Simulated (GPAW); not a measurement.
## A GW chain in GPAW: NaHF2 (R-3m)

Wanted: ground state, empty states, screening and self-energy for NaHF2 (R-3m).

Calculated with GPAW 26.7.0; LDA and many-body steps on it, plane waves.

Report form: the programs' logs are mostly left out.

### Step 1. The starting structure

It takes space group R-3m (No. 166, trigonal). The conventional cell has a = 3.474 Å, b = 3.474 Å, c = 13.750 Å, α = 90.00°, β = 90.00°, γ = 120.00°. Na has 6 F at 2.32 Å nearest. Nearest to H lie 2 F at 1.13 Å. Nearest to F lie 1 H at 1.13 Å and 3 Na at 2.32 Å. Farther neighbours and most contacts between anions are not listed.

As a file:

```
Na H F
1.0
     1.73700    1.00286    4.58333
    -1.73700    1.00286    4.58333
     0.00000   -2.00571    4.58333
Na H F
1 1 2
Direct
  0.00000 0.00000 0.00000
  0.50000 0.50000 0.50000
  0.41760 0.41760 0.41760
  0.58240 0.58240 0.58240
```

The cell and positions come from the Crystallography Open Database and are kept as given unless a step says otherwise.

### Step 2. Ground state

This step: GPAW 26.7.0; DFT, LDA, plane waves, PAW.

The ground-state density comes first.

File run.py:

```python
import json
import numpy as np
from gpaw.mpi import world
from ase import Atoms
from gpaw import GPAW, PW, FermiDirac

atoms = Atoms(['Na', 'H', 'F', 'F'],
    cell=[[1.7370000000, 1.0028574176, 4.5833333333],
      [-1.7370000000, 1.0028574176, 4.5833333333],
      [0.0000000000, -2.0057148352, 4.5833333333]],
    scaled_positions=[[0.0000000000, 0.0000000000, 0.0000000000],
      [0.5000000000, 0.5000000000, 0.5000000000],
      [0.4176000000, 0.4176000000, 0.4176000000],
      [0.5824000000, 0.5824000000, 0.5824000000]],
    pbc=(True, True, True))
calc = GPAW(mode=PW(600),
    xc='LDA',
    kpts={'size': (8, 8, 8), 'gamma': True},
    occupations=FermiDirac(0.001),
    nbands=-8,
    convergence={'density': 1e-6, 'bands': -3},
    maxiter=100,
    txt='gs.txt')
atoms.calc = calc
res = {'energy': atoms.get_potential_energy()}
kpts = calc.get_ibz_k_points()
res['kpts'] = kpts
res['eigenvalues'] = [calc.get_eigenvalues(kpt=k) for k in range(len(kpts))]
res['n_electrons'] = calc.get_number_of_electrons()
calc.write('gs.gpw')

if world.rank == 0:
    with open('result.json', 'w') as f:
        json.dump(res, f, default=lambda x: x.tolist())
```

Command:

```bash
mpirun -n 4 gpaw python run.py
```

Elapsed: 15 s, on 4 MPI ranks of Arm Neoverse V2, shared host; peak memory 0.8 GiB; 59 s of CPU time.

Numbers from this step:

```yaml
total_energy: -18.62 eV
gap: 6.595 eV
k_of_the_valence_top: 0.5, 0.5, 0.5
k_of_the_conduction_bottom: 0, 0, 0
least_direct_gap: 6.763 eV
```

The gap is indirect, with the least direct gap 0.17 eV higher.

### Step 3. Bands along the symmetry lines

Levels along a band path, at the cheap level, show where the edges lie and whether the meshes to come will hold them.

File run.py:

```python
import json
import numpy as np
from gpaw.mpi import world
from gpaw import GPAW

path = [[0.000000, 0.000000, 0.000000],
    [0.062500, 0.062500, 0.062500],
    [0.125000, 0.125000, 0.125000],
    [0.187500, 0.187500, 0.187500],
    [0.250000, 0.250000, 0.250000],
    [0.312500, 0.312500, 0.312500],
    [0.375000, 0.375000, 0.375000],
    [0.437500, 0.437500, 0.437500],
    [0.500000, 0.500000, 0.500000],
    [0.537677, 0.462323, 0.500000],
    [0.575354, 0.424646, 0.500000],
    [0.613031, 0.386969, 0.500000],
    [0.650708, 0.349292, 0.500000],
    [0.688385, 0.311615, 0.500000],
    [0.726062, 0.273938, 0.500000],
    [0.763739, 0.236261, 0.500000],
    [0.801416, 0.198584, 0.500000],
    [0.500000, -0.198584, 0.198584],
    [0.500000, -0.173761, 0.173761],
    [0.500000, -0.148938, 0.148938],
    [0.500000, -0.124115, 0.124115],
    [0.500000, -0.099292, 0.099292],
    [0.500000, -0.074469, 0.074469],
    [0.500000, -0.049646, 0.049646],
    [0.500000, -0.024823, 0.024823],
    [0.500000, 0.000000, 0.000000],
    [0.437500, 0.000000, 0.000000],
    [0.375000, 0.000000, 0.000000],
    [0.312500, 0.000000, 0.000000],
    [0.250000, 0.000000, 0.000000],
    [0.187500, 0.000000, 0.000000],
    [0.125000, 0.000000, 0.000000],
    [0.062500, 0.000000, 0.000000],
    [0.000000, 0.000000, 0.000000],
    [0.043661, -0.043661, 0.000000],
    [0.087323, -0.087323, 0.000000],
    [0.130984, -0.130984, 0.000000],
    [0.174646, -0.174646, 0.000000],
    [0.218307, -0.218307, 0.000000],
    [0.261969, -0.261969, 0.000000],
    [0.305630, -0.305630, 0.000000],
    [0.349292, -0.349292, -0.000000],
    [0.650708, 0.000000, 0.349292],
    [0.631870, 0.000000, 0.368130],
    [0.613031, 0.000000, 0.386969],
    [0.594193, 0.000000, 0.405807],
    [0.575354, 0.000000, 0.424646],
    [0.556516, 0.000000, 0.443484],
    [0.537677, 0.000000, 0.462323],
    [0.518839, 0.000000, 0.481161],
    [0.500000, 0.000000, 0.500000],
    [0.437500, 0.000000, 0.437500],
    [0.375000, 0.000000, 0.375000],
    [0.312500, 0.000000, 0.312500],
    [0.250000, 0.000000, 0.250000],
    [0.187500, 0.000000, 0.187500],
    [0.125000, 0.000000, 0.125000],
    [0.062500, 0.000000, 0.062500],
    [0.000000, 0.000000, 0.000000]]
calc = GPAW('gs.gpw').fixed_density(kpts=path,
    symmetry='off',
    nbands=21,
    convergence={'bands': 17},
    txt='bands.txt')
res = {}
kpts = calc.get_ibz_k_points()
res['kpts'] = kpts
res['eigenvalues'] = [calc.get_eigenvalues(kpt=k) for k in range(len(kpts))]
res['n_electrons'] = calc.get_number_of_electrons()

if world.rank == 0:
    with open('result.json', 'w') as f:
        json.dump(res, f, default=lambda x: x.tolist())
```

Command:

```bash
mpirun -n 4 gpaw python run.py
```

Run time: 12 s. Hardware: 4 MPI ranks; peak memory 0.83 GiB; 48 s of CPU time.

This step gave:

* gap: 6.595 eV
* k of the valence top: 0.5, 0.5, 0.5
* k of the conduction bottom: 0, 0, 0
* least direct gap: 6.763 eV

The gap is 6.595 eV, as in the run before at this level.

The electronic bands at the labelled points (eV, zero at the top of the highest filled band):

```tsv
point	band 8	band 9	band 10	band 11	band 12	band 13	band 14	band 15
Γ	-0.53	-0.24	-0.24	-0.17	6.60	12.87	14.00	17.68
halfway	-0.66	-0.64	-0.09	-0.09	7.25	10.93	16.12	17.58
T	-0.74	-0.74	0.00	0.00	8.33	9.46	16.36	18.78
halfway	-1.07	-0.85	-0.25	-0.09	9.56	10.69	14.86	15.28
H2	-1.18	-0.88	-0.32	-0.32	12.02	12.31	13.35	13.46
jump to H0	-1.18	-0.88	-0.32	-0.32	12.02	12.31	13.35	13.46
halfway	-0.90	-0.57	-0.46	-0.30	11.35	11.65	14.57	15.06
L	-0.70	-0.53	-0.36	-0.33	10.79	11.46	14.82	15.11
halfway	-0.61	-0.46	-0.28	-0.19	8.11	13.15	14.70	15.12
Γ	-0.53	-0.24	-0.24	-0.17	6.60	12.87	14.00	17.68
halfway	-0.76	-0.54	-0.32	-0.15	8.63	13.95	14.04	14.97
S0	-1.24	-0.63	-0.57	-0.23	12.12	12.14	13.11	14.37
jump to S2	-1.24	-0.63	-0.57	-0.23	12.12	12.14	13.11	14.37
halfway	-1.02	-0.77	-0.55	-0.17	11.75	12.10	13.20	13.67
F	-0.88	-0.84	-0.55	-0.12	11.63	11.82	13.26	13.40
halfway	-0.73	-0.55	-0.31	-0.16	8.31	12.46	14.94	15.77
Γ	-0.53	-0.24	-0.24	-0.17	6.60	12.87	14.00	17.68
```

### Step 4. Empty states on the mesh, 4×4×4 mesh, 118 bands

The sums over transitions need many empty states on a uniform mesh; this step solves for them.

File run.py:

```python
import json
import numpy as np
from gpaw.mpi import world
from gpaw import GPAW

calc = GPAW('gs.gpw').fixed_density(kpts={'size': (4, 4, 4), 'gamma': True},
    parallel={'domain': 1, 'band': 1},
    txt='nscf.txt')
calc.diagonalize_full_hamiltonian(nbands=118)
calc.write('full.gpw', mode='all')
res = {}
kpts = calc.get_ibz_k_points()
res['kpts'] = kpts
res['eigenvalues'] = [calc.get_eigenvalues(kpt=k) for k in range(len(kpts))]
res['n_electrons'] = calc.get_number_of_electrons()

if world.rank == 0:
    with open('result.json', 'w') as f:
        json.dump(res, f, default=lambda x: x.tolist())
```

Command:

```bash
mpirun -n 4 gpaw python run.py
```

Elapsed: 21 s, on 4 MPI ranks; peak memory 1.6 GiB.

This step gave:

```
gap                                                           : 6.595 eV
k of the valence top                                          : 0.5, 0.5, 0.5
k of the conduction bottom                                    : 0, 0, 0
least direct gap                                              : 6.763 eV
k points computed                                             : 13
lowest point of the top converged band, above the valence top : 96.4442 eV
```

On this mesh the gap is 6.595 eV.

### Step 5. Screening and self-energy, 4×4×4 mesh, 108 bands, screening to 100 eV

G0W0 replaces the xc potential by the self-energy, built once from these orbitals. Only a window of levels is corrected, while the sums run over the empty bands that the input names.

This step: G0W0 on LDA, plane waves, PAW.

File run.py:

```python
import json
import numpy as np
from gpaw.mpi import world
from gpaw.response.g0w0 import G0W0

gw = G0W0('full.gpw',
    filename='gw',
    kpts=[0, 12],
    bands=(9, 13),
    ecut=100,
    nbands=108,
    integrate_gamma='WS',
    ppa=True)
gw.calculate()
res = {mode: {k: v for k, v in r.items() if k != 'sigma_eskwn'}
       for mode, r in gw.all_results.items()}

if world.rank == 0:
    with open('result.json', 'w') as f:
        json.dump(res, f, default=lambda x: x.tolist())
```

Command:

```bash
mpirun -n 4 gpaw python run.py
```

It took 64 s on 4 MPI ranks; peak memory 1.2 GiB.

This step gave:

```yaml
g0w0_gap_on_the_points_computed: 11.14 eV
least_direct_g0w0_gap_on_the_computed_points: 11.14 eV
z_at_the_valence_top: 0.8352
z_at_the_conduction_bottom: 0.9134
starting_gap_on_the_mesh: 6.595 eV
k_of_the_valence_top: 0, 0, 0
k_of_the_conduction_bottom: 0, 0, 0
```

The gap on the mesh goes from 6.60 eV to 11.14 eV, a correction of +4.54 eV.

Limits: finite bands, cutoff and mesh. v1 is the top filled band, c1 the lowest empty one. The levels before and after the correction (eV, zero at the valence-band top of each column):

```tsv
	conduction bottom	valence top
Kohn-Sham	6.60	0.00
G0W0	11.14	0.00
```

```tsv
	level	energy (eV)
Kohn-Sham	Γ v2	-0.235
Kohn-Sham	Γ v1	-0.168
Kohn-Sham	Γ c1	6.595
Kohn-Sham	Γ c2	12.868
G0W0	Γ v2	-0.460
G0W0	Γ v1	0.000
G0W0	Γ c1	11.136
G0W0	Γ c2	17.697
```

### Step 6. Where the time went

Times are wall times on 4 MPI ranks of Arm Neoverse V2, shared host, good to a factor of about two.

```tsv
step	time	share	memory (GiB)
ground state	15 s	13 %	0.8
bands along the symmetry lines	12 s	11 %	0.83
empty states on the mesh	21 s	19 %	1.6
screening and self-energy	64 s	57 %	1.2
```

### Step 7. Summary of results

```yaml
lda_gap: 6.60 eV, indirect
g0w0_gap_on_the_mesh: 11.14 eV
gw_settings: 4×4×4 mesh, 108 bands, screening to 100 eV, Godby-Needs plasmon pole
known_limits: not at the basis limit
```

What this shows: G0W0 moves the gap on the mesh from 6.60 eV to 11.14 eV (+4.54 eV), with Z of 0.84 and 0.91 at the edges. Only 2 of the mesh's irreducible points were corrected, so a valley elsewhere could overtake. The dearest step here is «screening and self-energy». Bands and cutoff are finite, so the gap is not at the basis limit. The miss can reach some tenths of an eV and take either sign; the mesh is an error of its own. These stock PAW sets were not made for GW. In the G0W0 run levels were corrected at 2 k points alone, so a gap called «on the mesh» is the least over those, and an edge elsewhere would be missed.

[Paths, hosts, dates, memory and timing lines, banners, echoed tables and standing remarks are left out of the program output.]

[Logs are printed without paths, hosts, clocks, repeated set-up lines and the standing remarks that a program may print on its own settings, such as how far it seeks lower states.]

[Runs of the session that timed out or met a known fault of the program may be left out.]

[Hosts, paths, dates, database ids (printed as entryN), source tags and the programs' standing remarks are cut or masked in the printed files.]
